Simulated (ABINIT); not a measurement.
# KF (Pm-3m): G0W0 in ABINIT against the k mesh

Wanted: the cheapest k mesh that holds the gap of KF (Pm-3m).

Main program and level: ABINIT 10.8.3; LDA and many-body steps on it, plane waves.

## 1. The structure

The structure is cubic, space group Pm-3m (No. 221). Conventional cell: a = 3.259 Å, b = 3.259 Å, c = 3.259 Å, α = 90.00°, β = 90.00°, γ = 90.00°. Nearest to K lie 8 F at 2.82 Å. Nearest to F lie 8 K at 2.82 Å. Farther neighbours and most contacts between anions are not listed.

The cell and positions are those that the Materials Project relaxed with its own functionals (PBE, PBE+U or r2SCAN), kept fixed. This is not the form that KF usually takes at ambient conditions.

## 2. Empty states on the mesh, 4×4×4 mesh, 94 bands

This step: ABINIT 10.8.3; DFT, LDA, plane waves, norm-conserving pseudopotentials.

The sums over transitions need many empty states on a uniform mesh; this step solves for them.

Contents of run.abi:

```
acell 3*1.0 Angstrom
rprim 
  3.258955000000 0.000000000000 0.000000000000
  0.000000000000 3.258955000000 0.000000000000
  0.000000000000 0.000000000000 3.258955000000
ntypat 2
znucl 19 9
natom 2
typat 1 2
xred 
  0.000000000000 0.000000000000 0.000000000000
  0.500000000000 0.500000000000 0.500000000000
pp_dirpath "pseudos"
pseudos "K.upf, F.upf"
ecut 36
ngkpt 4 4 4
nshiftk 1
shiftk 0 0 0
kptopt 1
chksymbreak 0
irdden 1
istwfk *1
nband 94
prtvol 0
optdriver 6
gwr_task "HDIAGO"
paral_kgb 0
occopt 1
indata_prefix "in"
outdata_prefix "out"
tmpdata_prefix "tmp"
```

Started as:

```console
OMP_NUM_THREADS=1 mpirun -n 4 abinit run.abi > log
```

Numbers of over 12 decimals in the logs are rounded to 6 here.

The program printed:

```text
.Version 10.8.3 of ABINIT. v10.8.2 released Aug 2026.

 Symmetries : space group Pm -3 m (#221); Bravais cP (primitive cubic)
[... echo of the input left out ...]
== DATASET  1 ==================================================================
-   mpi_nproc: 4, omp_nthreads: 1 (-1 if OMP is not activated)

--- !DatasetInfo
iteration_state: {dtset: 1, }
dimensions: {natom: 2, nkpt: 10, mband: 94, nsppol: 1, nspinor: 1, nspden: 1, mpw: 2469, }
cutoff_energies: {ecut:  36.0, pawecutdg:  -1.0, }
[...]
Indirect band gap semiconductor
 Fundamental gap:     5.937 (eV)
   VBM:     0.768 (eV) at k: [ 5.0000E-01,  5.0000E-01,  0.0000E+00]
   CBM:     6.705 (eV) at k: [ 0.0000E+00,  0.0000E+00,  0.0000E+00]
 Direct gap:         5.987 (eV) at k: [ 0.0000E+00,  0.0000E+00,  0.0000E+00]

== END DATASET(S) ==============================================================
================================================================================

 -outvars: echo values of variables after computation  --------
           etotal      0.0000000000E+00
            nband          94
             nkpt          10
          spgroup         221
 [... the other variables as echoed above ...]

 Calculation completed.
```

Wall time 27 s (4 MPI ranks of Arm Neoverse V2, shared host); peak memory 1.5 GiB.

This step gave:

```
gap                                                           : 5.937 eV
k of the valence top                                          : 0.5, 0.5, 0
k of the conduction bottom                                    : 0, 0, 0
least direct gap                                              : 5.987 eV
k points computed                                             : 10
lowest point of the top converged band, above the valence top : 89.5239 eV
```

On this mesh the gap is 5.937 eV.

The density comes from a self-consistent run that is not shown.

## 3. Empty states on the mesh, 2×2×2 mesh, 31 bands

run.abi, as its differences from that of step 2:

```diff
@@ -15,3 +15,3 @@
 ecut 36
-ngkpt 4 4 4
+ngkpt 2 2 2
 nshiftk 1
@@ -20,10 +20,10 @@
 chksymbreak 0
+iscf -2
 irdden 1
 istwfk *1
-nband 94
+nband 31
+nbdbuf 4
+tolwfr 1e-09
+nstep 60
 prtvol 0
-optdriver 6
-gwr_task "HDIAGO"
-paral_kgb 0
-occopt 1
 indata_prefix "in"
```

The program printed:

```text
.Version 10.8.3 of ABINIT. v10.8.2 released Aug 2026.

 Symmetries : space group Pm -3 m (#221); Bravais cP (primitive cubic)
[... echo of the input left out ...]
== DATASET  1 ==================================================================
-   mpi_nproc: 4, omp_nthreads: 1 (-1 if OMP is not activated)

--- !DatasetInfo
iteration_state: {dtset: 1, }
dimensions: {natom: 2, nkpt: 4, mband: 31, nsppol: 1, nspinor: 1, nspden: 1, mpw: 2469, }
cutoff_energies: {ecut:  36.0, pawecutdg:  -1.0, }
[...]
0.24640    0.32642    0.32642    0.53178    0.53178    0.53178    0.77859    0.77859
   0.77859    0.80516    0.80516    0.97186    0.97186    0.97186    1.16148    1.16254
   1.16254    1.16254    1.22717    1.22717    1.37807    1.47519    1.47519
 prteigrs : prtvol=0 or 1, do not print more k-points.

== END DATASET(S) ==============================================================
================================================================================

 -outvars: echo values of variables after computation  --------
            nband          31
             nkpt           4
          spgroup         221
 [... the other variables as echoed above ...]

 Calculation completed.
```

Elapsed: 2.6 s, on 4 MPI ranks; peak memory 0.07 GiB; 10 s of CPU time.

This step gave:

- gap: 5.937 eV
- k of the valence top: 0.5, 0.5, 0
- k of the conduction bottom: 0, 0, 0
- least direct gap: 5.988 eV
- k points computed: 4
- lowest point of the top converged band, above the valence top: 32.63 eV

On this mesh the gap is 5.937 eV.

## 4. Empty states on the mesh, 6×6×6 mesh, 31 bands

run.abi, as its differences from that of step 3:

```diff
@@ -15,3 +15,3 @@
 ecut 36
-ngkpt 2 2 2
+ngkpt 6 6 6
 nshiftk 1
```

The program printed:

```text
.Version 10.8.3 of ABINIT. v10.8.2 released Aug 2026.

 Symmetries : space group Pm -3 m (#221); Bravais cP (primitive cubic)
[... echo of the input left out ...]
== DATASET  1 ==================================================================
-   mpi_nproc: 4, omp_nthreads: 1 (-1 if OMP is not activated)

--- !DatasetInfo
iteration_state: {dtset: 1, }
dimensions: {natom: 2, nkpt: 20, mband: 31, nsppol: 1, nspinor: 1, nspden: 1, mpw: 2469, }
cutoff_energies: {ecut:  36.0, pawecutdg:  -1.0, }
[...]
0.24640    0.32642    0.32642    0.53178    0.53178    0.53178    0.77859    0.77859
   0.77859    0.80516    0.80516    0.97186    0.97186    0.97186    1.16148    1.16254
   1.16254    1.16254    1.22717    1.22717    1.37807    1.47519    1.47519
 prteigrs : prtvol=0 or 1, do not print more k-points.

== END DATASET(S) ==============================================================
================================================================================

 -outvars: echo values of variables after computation  --------
            nband          31
             nkpt          20
          spgroup         221
 [... the other variables as echoed above ...]

 Calculation completed.
```

Run time: 5.5 s. Hardware: 4 MPI ranks; peak memory 0.27 GiB; 22 s of CPU time.

Numbers from this step:

```yaml
gap: 5.937 eV
k_of_the_valence_top: 0.5, 0.5, 0
k_of_the_conduction_bottom: 0, 0, 0
least_direct_gap: 5.988 eV
k_points_computed: 20
lowest_point_of_the_top_converged_band_above_the_valence_top: 31.91 eV
```

On this mesh the gap is 5.937 eV.

## 5. Screening, 2×2×2 mesh, 27 bands, screening to 106.1 eV

The RPA dielectric matrix is built and inverted for each q.

This step: RPA screening on LDA, plane waves, norm-conserving pseudopotentials.

run.abi, as its differences from that of step 4:

```diff
@@ -15,3 +15,3 @@
 ecut 36
-ngkpt 6 6 6
+ngkpt 2 2 2
 nshiftk 1
@@ -20,10 +20,11 @@
 chksymbreak 0
-iscf -2
-irdden 1
 istwfk *1
-nband 31
-nbdbuf 4
-tolwfr 1e-09
-nstep 60
-prtvol 0
+occopt 1
+irdwfk 1
+optdriver 3
+nband 27
+ecuteps 3.9
+inclvkb 2
+awtr 1
+symchi 1
 indata_prefix "in"
```

The program printed:

```text
.Version 10.8.3 of ABINIT. v10.8.2 released Aug 2026.

 Symmetries : space group Pm -3 m (#221); Bravais cP (primitive cubic)
[... echo of the input left out ...]
== DATASET  1 ==================================================================
-   mpi_nproc: 4, omp_nthreads: 1 (-1 if OMP is not activated)

--- !DatasetInfo
iteration_state: {dtset: 1, }
dimensions: {natom: 2, nkpt: 4, mband: 27, nsppol: 1, nspinor: 1, nspden: 1, mpw: 2469, }
cutoff_energies: {ecut:  36.0, pawecutdg:  -1.0, }
electrons: {nelect:   1.60000000E+01, charge:   0.00000000E+00, occopt:   1.00000000E+00, tsmear:   1.00000000E-02, }

 SCREENING: Calculation of the susceptibility and dielectric matrices

 Based on a program developped by R.W. Godby, V. Olevano, G. Onida, and L. Reining.
 Incorporated in ABINIT by V. Olevano, G.-M. Rignanese, and M. Torrent.
.Using double precision arithmetic ; gwpc =  8

[... cell and pseudopotentials left out ...]
--------------------------------------------------------------------------------

 ==== K-mesh for the wavefunctions ====
 Number of points in the irreducible wedge :     4
[... list of points left out ...]
 Together with 48 symmetry operations and time-reversal symmetry
 yields     8 points in the full Brillouin Zone.

 ==== Q-mesh for the screening function ====
 Number of points in the irreducible wedge :     4
[... list of points left out ...]
 Together with 48 symmetry operations and time-reversal symmetry
 yields     8 points in the full Brillouin Zone.

 setmesh: FFT mesh size selected  =    24x   24x   24
          total number of points  =        13824

 vcoul_init : cutoff-mode = AUXILIARY_FUNCTION
 q-points for optical limit:   1
     1)      0.000010    0.000020    0.000030

- screening: taking advantage of time-reversal symmetry
- Maximum band index for partially occupied states nbvw = 8
- Remaining bands to be divided among processors   nbcw = 19
- Number of bands treated by each node ~4

 Number of electrons calculated from density =   16.0000; Expected =   16.0000
 average of density, n =  0.068500
 r_s =    1.5161
 omega_plasma =   25.2464 [eV]

 calculating chi0 at frequencies [eV] :
  1    0.000000E+00    0.000000E+00
  2    0.000000E+00    2.524642E+01

--------------------------------------------------------------------------------
  q-point number  1        q = ( 0.000000, 0.000000, 0.000000) [r.l.u.]
--------------------------------------------------------------------------------
[... chi0 elements left out ...]
 For q-point:  0.000010 0.000020 0.000030
  dielectric constant =   2.2800
  dielectric constant without local fields =   2.4780

  Average fulfillment of the sum rule on Im[epsilon] for q-point    1 :     31.30  [%]
[... wings left out ...]
  q-point number  2        q = ( 0.500000, 0.000000, 0.000000) [r.l.u.]
--------------------------------------------------------------------------------
[... chi0 elements left out ...]
  Average fulfillment of the sum rule on Im[epsilon] for q-point    2 :     44.87  [%]

 [... 2 further q-points ...]
```

The job ended after 2.1 s (4 MPI ranks; peak memory 0.09 GiB; 7.9 s of CPU time).

This step gave:

| Item | Value |
| --- | --- |
| ε∞ with local fields, on this mesh, along the program's q direction | 2.28 |
| the same without local fields | 2.478 |
| plasma frequency | 25.25 eV |
| plane waves in the screening matrix | 81 |

Local fields lower ε∞ by 8 %. On a Γ-centred mesh this coarse the value itself is usually too large, while a short band sum pulls it down.

## 6. 2×2×2

This step: G0W0 on LDA, plane waves, norm-conserving pseudopotentials.

run.abi, as its differences from that of step 5:

```diff
@@ -23,8 +23,17 @@
 irdwfk 1
-optdriver 3
+optdriver 4
 nband 27
+gwcalctyp 0
+ecutsigx 36
+symsigma 1
+nkptgw 2
+kptgw 
+  0.5000000000 0.5000000000 0.0000000000
+  0.0000000000 0.0000000000 0.0000000000
+bdgw 
+  6 10
+  6 11
 ecuteps 3.9
-inclvkb 2
-awtr 1
-symchi 1
+irdscr 1
+ppmodel 1
 indata_prefix "in"
```

The program printed:

```text
.Version 10.8.3 of ABINIT. v10.8.2 released Aug 2026.

 Symmetries : space group Pm -3 m (#221); Bravais cP (primitive cubic)
[... echo of the input left out ...]
== DATASET  1 ==================================================================
-   mpi_nproc: 4, omp_nthreads: 1 (-1 if OMP is not activated)

--- !DatasetInfo
iteration_state: {dtset: 1, }
dimensions: {natom: 2, nkpt: 4, mband: 27, nsppol: 1, nspinor: 1, nspden: 1, mpw: 2469, }
cutoff_energies: {ecut:  36.0, pawecutdg:  -1.0, }
electrons: {nelect:   1.60000000E+01, charge:   0.00000000E+00, occopt:   1.00000000E+00, tsmear:   1.00000000E-02, }

 SIGMA: Calculation of the GW corrections

 Based on a program developped by R.W. Godby, V. Olevano, G. Onida, and L. Reining.
 Incorporated in ABINIT by V. Olevano, G.-M. Rignanese, and M. Torrent.
.Using double precision arithmetic ; gwpc =  8

[... cell and pseudopotentials left out ...]
--------------------------------------------------------------------------------

 ==== K-mesh for the wavefunctions ====
 Number of points in the irreducible wedge :     4
[... list of points left out ...]
 Together with 48 symmetry operations and time-reversal symmetry
 yields     8 points in the full Brillouin Zone.

 ==== Q-mesh for screening function ====
 Number of points in the irreducible wedge :     4
[... list of points left out ...]
 Together with 48 symmetry operations and time-reversal symmetry
 yields     8 points in the full Brillouin Zone.

 vcoul_init : cutoff-mode = AUXILIARY_FUNCTION
 q-points for optical limit:   1
     1)      0.000010    0.000020    0.000030
 setmesh: FFT mesh size selected  =    36x   36x   36
          total number of points  =        46656

 Number of electrons calculated from density =   16.0000; Expected =   16.0000
 average of density, n =  0.068500
 r_s =    1.5161
 omega_plasma =   25.2464 [eV]

 === KS Band Gaps ===
  >>>> For spin  1
   Minimum direct gap =   5.9874 [eV], located at k-point      :   0.0000  0.0000  0.0000
   Fundamental gap    =   5.9367 [eV], Top of valence bands at :   0.5000  0.5000  0.0000
                                       Bottom of conduction at :   0.0000  0.0000  0.0000
 SIGMA fundamental parameters:
 PLASMON POLE MODEL  1
 number of plane-waves for SigmaX                 2469
 number of plane-waves for SigmaC and W             81
 number of plane-waves for wavefunctions          2469
 number of bands                                    27
 number of independent spin polarizations            1
 number of spinorial components                      1
 number of k-points in IBZ                           4
 number of q-points in IBZ                           4
 number of symmetry operations                      48
 number of k-points in BZ                            8
 number of q-points in BZ                            8
 number of frequencies for dSigma/dE                 9
 frequency step for dSigma/dE [eV]                0.25
 number of omega for Sigma on real axis              0
 max omega for Sigma on real axis  [eV]           0.00
 zcut for avoiding poles [eV]                     0.10

 EPSILON^-1 parameters (SCR file):
 dimension of the eps^-1 matrix on file             81
 dimension of the eps^-1 matrix used                81
 number of plane-waves for wavefunctions          2469
 number of bands                                    27
 number of q-points in IBZ                           4
 number of frequencies                               2
 number of real frequencies                          1
 number of imag frequencies                          1

 matrix elements of self-energy operator (all in [eV])

 Perturbative Calculation

--- !SelfEnergy_ee
iteration_state: {dtset: 1, }
kpoint     : [   0.500,    0.500,    0.000, ]
spin       : 1
KS_gap     :    8.292
QP_gap     :   13.000
Delta_QP_KS:    4.708
data: !SigmaeeData |
     Band     E0 <VxcDFT>   SigX SigC(E0)      Z dSigC/dE  Sig(E)    E-E0       E
        6   0.146 -20.685 -27.965   5.015   0.807  -0.239 -22.512  -1.828  -1.682
        7   0.146 -20.685 -27.965   5.015   0.807  -0.239 -22.512  -1.828  -1.682
        8   0.768 -21.892 -29.390   5.305   0.803  -0.245 -23.654  -1.762  -0.994
        9   9.060 -11.151  -5.187  -2.634   0.885  -0.130  -8.205   2.946  12.006
       10   9.526 -10.642  -4.495  -2.793   0.884  -0.131  -7.676   2.965  12.492

--- !SelfEnergy_ee
iteration_state: {dtset: 1, }
kpoint     : [   0.000,    0.000,    0.000, ]
spin       : 1
KS_gap     :    5.987
QP_gap     :    9.911
Delta_QP_KS:    3.924
data: !SigmaeeData |
     Band     E0 <VxcDFT>   SigX SigC(E0)      Z dSigC/dE  Sig(E)    E-E0       E
        6   0.717 -21.766 -29.202   5.247   0.804  -0.243 -23.526  -1.761  -1.043
        7   0.717 -21.766 -29.202   5.247   0.804  -0.243 -23.526  -1.761  -1.043
        8   0.717 -21.766 -29.202   5.247   0.804  -0.243 -23.526  -1.761  -1.043
        9   6.705 -10.020  -4.730  -2.846   0.885  -0.130  -7.856   2.163   8.868
       10   8.882 -10.738  -4.599  -2.674   0.885  -0.130  -7.672   3.066  11.949
       11   8.882 -10.738  -4.599  -2.674   0.885  -0.130  -7.672   3.066  11.949

== END DATASET(S) ==============================================================
================================================================================

 -outvars: echo values of variables after computation  --------
           etotal      0.0000000000E+00
            nband          27
             nkpt           4
          spgroup         221
 [... the other variables as echoed above ...]

 Calculation completed.
```

Wall time 2.1 s (4 MPI ranks); peak memory 0.11 GiB.

This step gave:

* G0W0 gap on the points computed: 9.862 eV
* starting gap on the mesh: 5.937 eV
* k of the valence top: 0.5, 0.5, 0
* k of the conduction bottom: 0, 0, 0
* Z at the valence top: 0.803
* Z at the conduction bottom: 0.885
* least direct G0W0 gap on the computed points: 9.911 eV

## 7. Screening, 4×4×4 mesh, 27 bands, screening to 106.1 eV

This step: RPA screening on LDA, plane waves, norm-conserving pseudopotentials.

run.abi, as its differences from that of step 6:

```diff
@@ -15,3 +15,3 @@
 ecut 36
-ngkpt 2 2 2
+ngkpt 4 4 4
 nshiftk 1
@@ -23,17 +23,8 @@
 irdwfk 1
-optdriver 4
+optdriver 3
 nband 27
-gwcalctyp 0
-ecutsigx 36
-symsigma 1
-nkptgw 2
-kptgw 
-  0.5000000000 0.5000000000 0.0000000000
-  0.0000000000 0.0000000000 0.0000000000
-bdgw 
-  6 10
-  6 11
 ecuteps 3.9
-irdscr 1
-ppmodel 1
+inclvkb 2
+awtr 1
+symchi 1
 indata_prefix "in"
```

The program printed:

```text
.Version 10.8.3 of ABINIT. v10.8.2 released Aug 2026.

 Symmetries : space group Pm -3 m (#221); Bravais cP (primitive cubic)
[... echo of the input left out ...]
== DATASET  1 ==================================================================
-   mpi_nproc: 4, omp_nthreads: 1 (-1 if OMP is not activated)

--- !DatasetInfo
iteration_state: {dtset: 1, }
dimensions: {natom: 2, nkpt: 10, mband: 27, nsppol: 1, nspinor: 1, nspden: 1, mpw: 2469, }
cutoff_energies: {ecut:  36.0, pawecutdg:  -1.0, }
electrons: {nelect:   1.60000000E+01, charge:   0.00000000E+00, occopt:   1.00000000E+00, tsmear:   1.00000000E-02, }

 SCREENING: Calculation of the susceptibility and dielectric matrices

 Based on a program developped by R.W. Godby, V. Olevano, G. Onida, and L. Reining.
 Incorporated in ABINIT by V. Olevano, G.-M. Rignanese, and M. Torrent.
.Using double precision arithmetic ; gwpc =  8

[... cell and pseudopotentials left out ...]
--------------------------------------------------------------------------------

 ==== K-mesh for the wavefunctions ====
 Number of points in the irreducible wedge :    10
[... list of points left out ...]
 Together with 48 symmetry operations and time-reversal symmetry
 yields    64 points in the full Brillouin Zone.

 ==== Q-mesh for the screening function ====
 Number of points in the irreducible wedge :    10
[... list of points left out ...]
 Together with 48 symmetry operations and time-reversal symmetry
 yields    64 points in the full Brillouin Zone.

 setmesh: FFT mesh size selected  =    24x   24x   24
          total number of points  =        13824

 vcoul_init : cutoff-mode = AUXILIARY_FUNCTION
 q-points for optical limit:   1
     1)      0.000010    0.000020    0.000030

- screening: taking advantage of time-reversal symmetry
- Maximum band index for partially occupied states nbvw = 8
- Remaining bands to be divided among processors   nbcw = 19
- Number of bands treated by each node ~4

 Number of electrons calculated from density =   16.0000; Expected =   16.0000
 average of density, n =  0.068500
 r_s =    1.5161
 omega_plasma =   25.2464 [eV]

 calculating chi0 at frequencies [eV] :
  1    0.000000E+00    0.000000E+00
  2    0.000000E+00    2.524642E+01

--------------------------------------------------------------------------------
  q-point number  1        q = ( 0.000000, 0.000000, 0.000000) [r.l.u.]
--------------------------------------------------------------------------------
[... chi0 elements left out ...]
 For q-point:  0.000010 0.000020 0.000030
  dielectric constant =   2.0838
  dielectric constant without local fields =   2.2758

  Average fulfillment of the sum rule on Im[epsilon] for q-point    1 :     31.08  [%]
[... wings left out ...]
  q-point number  2        q = ( 0.250000, 0.000000, 0.000000) [r.l.u.]
--------------------------------------------------------------------------------
[... chi0 elements left out ...]
  Average fulfillment of the sum rule on Im[epsilon] for q-point    2 :     51.37  [%]

 [... 8 further q-points ...]
```

It took 4 s on 4 MPI ranks; peak memory 0.43 GiB; 16 s of CPU time.

Numbers from this step:

| Property | Result |
| --- | --- |
| ε∞ with local fields, on this mesh, along the program's q direction | 2.084 |
| the same without local fields | 2.276 |
| plasma frequency | 25.25 eV |
| plane waves in the screening matrix | 81 |

[end of part 1 of 2]

[Paths, hosts, dates, memory and timing lines, banners, echoed tables and standing remarks are left out of the program output.]

[Logs are printed without paths, hosts, clocks, repeated set-up lines and the standing remarks that a program may print on its own settings, such as how far it seeks lower states.]

[Runs of the session that timed out or met a known fault of the program may be left out.]

[Hosts, paths, dates, database ids (printed as entryN), source tags and the programs' standing remarks are cut or masked in the printed files.]

[G0W0 gaps are taken among the corrected bands and points alone; a level outside them can change the order at an edge.]

[Where the unnamed code stands beside ABINIT at settings called matched, ABINIT's density can come from a denser mesh and the files from another edition; pairs whose starting gaps differed by over 0.03 eV were left out, so agreement reads better than it is.]
